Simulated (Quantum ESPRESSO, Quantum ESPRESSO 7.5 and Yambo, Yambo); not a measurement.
**CaF2 (Fluorite): G0W0 on several meshes in Yambo**

Wanted: mesh dependence of G0W0 for CaF2 (Fluorite).

Calculated with Quantum ESPRESSO 7.5 and Yambo 5.3.0; PBE and many-body steps on it, plane waves.

Most raw output is cut from this account.

## 1. The structure

Symmetry: Fm-3m, No. 225, cubic system. The conventional cell has a = 5.462 Å, b = 5.462 Å, c = 5.462 Å, α = 90.00°, β = 90.00°, γ = 90.00°. Ca has 8 F at 2.37 Å nearest. Nearest to F lie 4 Ca at 2.37 Å. Farther neighbours and most contacts between anions are not listed.

The cell and positions come from the Crystallography Open Database and are kept as given unless a step says otherwise.

## 2. Empty states on the mesh, 2×2×2 mesh, 133 bands

This step: Quantum ESPRESSO 7.5; DFT, PBE, plane waves, norm-conserving pseudopotentials.

The sums over transitions need many empty states on a uniform mesh; this step solves for them.

File pw.in:

```
&control
  calculation = 'nscf'
  prefix = 'x'
  outdir = 'o'
  pseudo_dir = 'pseudo'
/
&system
  ibrav = 0
  nat = 3
  ntyp = 2
  ecutwfc = 72.0
  nbnd = 133
  force_symmorphic = .true.
/
&electrons
  conv_thr = 1e-9
  electron_maxstep = 80
  diago_full_acc = .true.
  diago_thr_init = 5e-6
/
ATOMIC_SPECIES
  Ca 40.078 Ca.upf
  F 18.998 F.upf
CELL_PARAMETERS angstrom
  0.0000000000 2.7310000000 2.7310000000
  2.7310000000 0.0000000000 2.7310000000
  2.7310000000 2.7310000000 -0.0000000000
ATOMIC_POSITIONS crystal
  Ca 0.0000000000 0.0000000000 0.0000000000
  F 0.2500000000 0.2500000000 0.2500000000
  F 0.7500000000 0.7500000000 0.7500000000
K_POINTS automatic
  2 2 2 0 0 0
```

Command:

```bash
$ OMP_NUM_THREADS=1 mpirun -n 4 pw.x -nk 4 -in pw.in > pw.out
```

Wall time 4.2 s (4 MPI ranks of Arm Neoverse V1, shared host); peak memory 0.28 GiB; 16 s of CPU time.

Numbers from this step:

```yaml
gap: 7.332 eV
k_of_the_valence_top: 0, -0.5, -0.5
k_of_the_conduction_bottom: 0, 0, 0
least_direct_gap: 7.585 eV
k_points_computed: 3
lowest_point_of_the_top_converged_band_above_the_valence_top: 111.6858 eV
```

On this mesh the gap is 7.332 eV.

The density comes from a self-consistent run that is not shown.

## 3. Conversion and set-up

This step: Yambo 5.3.0; conversion and set-up on PBE, plane waves, norm-conserving pseudopotentials.

The states are converted to the many-body program's format and the q mesh is built.

Command:

```bash
$ (cd o/x.save; p2y > p2y.log; mv SAVE ../..); yambo > setup.log
```

## 4. 2×2×2

Now the one-shot GW correction: screening in the RPA, then the self-energy of the levels asked for.

This step: G0W0 on PBE, plane waves, norm-conserving pseudopotentials.

File gw13.in:

```
HF_and_locXC
gw0
dyson
ppa
em1d
rim_cut
RandQpts= 1000000
RandGvec= 1 RL
EXXRLvcs= 72 Ry
VXCRLvcs= 288 Ry
Chimod= "HARTREE"
% BndsRnXp
 1 | 133 |
%
NGsBlkXp= 15.5 Ry
% LongDrXp
 1 | 1 | 1 |
%
% GbndRnge
 1 | 133 |
%
DysSolver= "n"
ExtendOut
PPAPntXp= 27.21138 eV
% QPkrange
 3 | 3 | 11 | 14 |
 1 | 1 | 11 | 14 |
%
```

Command:

```bash
$ OMP_NUM_THREADS=1 mpirun -n 4 yambo -F gw13.in -J gw13 -C gw13 > gw13.log
```

Numbers from this step:

| Quantity | Value |
| --- | --- |
| G0W0 gap on the points computed | 10.16 eV |
| starting gap on the mesh | 7.332 eV |
| k of the valence top | 0, -0.5, -0.5 |
| k of the conduction bottom | 0, 0, 0 |
| least direct G0W0 gap on the computed points | 10.49 eV |
| Z at the valence top | 0.8173 |
| Z at the conduction bottom | 0.8900 |

The gap on the mesh goes from 7.33 eV to 10.16 eV, a correction of +2.82 eV.

## 5. Empty states on the mesh, 6×6×6 mesh, 133 bands

This step: Quantum ESPRESSO 7.5; DFT, PBE, plane waves, norm-conserving pseudopotentials.

Changes to pw.in since step 2:

```diff
@@ -32,2 +32,2 @@
 K_POINTS automatic
-  2 2 2 0 0 0
+  6 6 6 0 0 0
```

Command:

```bash
$ OMP_NUM_THREADS=1 mpirun -n 4 pw.x -nk 4 -in pw.in > pw.out
```

Run time: 15 s. Hardware: 4 MPI ranks; peak memory 0.32 GiB.

This step gave:

- gap: 7.332 eV
- k of the valence top: 0, -0.5, -0.5
- k of the conduction bottom: 0, 0, 0
- least direct gap: 7.585 eV
- k points computed: 16
- lowest point of the top converged band, above the valence top: 111.6858 eV

On this mesh the gap is 7.332 eV.

## 6. Conversion and set-up

This step: Yambo 5.3.0; conversion and set-up on PBE, plane waves, norm-conserving pseudopotentials.

Command:

```bash
$ (cd o/x.save; p2y > p2y.log; mv SAVE ../..); yambo > setup.log
```

## 7. 6×6×6

This step: G0W0 on PBE, plane waves, norm-conserving pseudopotentials.

gw14.in, as its differences from gw13.in of step 4:

```diff
@@ -25,3 +25,3 @@
 % QPkrange
- 3 | 3 | 11 | 14 |
+ 13 | 13 | 11 | 14 |
  1 | 1 | 11 | 14 |
```

Command:

```bash
$ OMP_NUM_THREADS=1 mpirun -n 4 yambo -F gw14.in -J gw14 -C gw14 > gw14.log
```

Numbers from this step:

```yaml
g0w0_gap_on_the_points_computed: 10.29 eV
starting_gap_on_the_mesh: 7.332 eV
k_of_the_valence_top: 0, -0.5, -0.5
k_of_the_conduction_bottom: 0, 0, 0
least_direct_g0w0_gap_on_the_computed_points: 10.62 eV
z_at_the_valence_top: 0.8121
z_at_the_conduction_bottom: 0.8891
```

Against G0W0 in Yambo (2×2×2 mesh, 133 bands, screening to 210.9 eV, Godby-Needs plasmon pole), the gap moves by +0.138 eV.

## 8. Side by side

| run | mesh | bands | screening cutoff (eV) | DFT gap (eV) | gap on the mesh (eV) | direct (eV) |
| --- | --- | --- | --- | --- | --- | --- |
| 2×2×2 | 2×2×2 | 133 | 210.9 | 7.332 | 10.156 | 10.488 |
| 6×6×6 | 6×6×6 | 133 | 210.9 | 7.332 | 10.294 | 10.616 |

## 9. Outcome

```yaml
2x2x2: 10.156 eV
6x6x6: 10.294 eV
known_limits: not at the basis limit; coarse k mesh
```

What this shows: 6×6×6: +0.138 eV against 2×2×2. Bands and cutoff are finite, so the gap is not at the basis limit. The miss can reach some tenths of an eV and take either sign; the mesh is an error of its own. In the G0W0 runs levels were corrected at 2 k points alone, so a gap called «on the mesh» is the least over those, and an edge elsewhere would be missed. The 2×2×2 mesh is coarse for this cell, which bears on the long-range parts of exchange and screening.

[Paths, hosts, dates, memory and timing lines, banners, echoed tables and standing remarks are left out of the program output.]

[Logs are printed without paths, hosts, clocks, repeated set-up lines and the standing remarks that a program may print on its own settings, such as how far it seeks lower states.]

[Runs of the session that timed out or met a known fault of the program may be left out.]

[Hosts, paths, dates, database ids (printed as entryN), source tags and the programs' standing remarks are cut or masked in the printed files.]
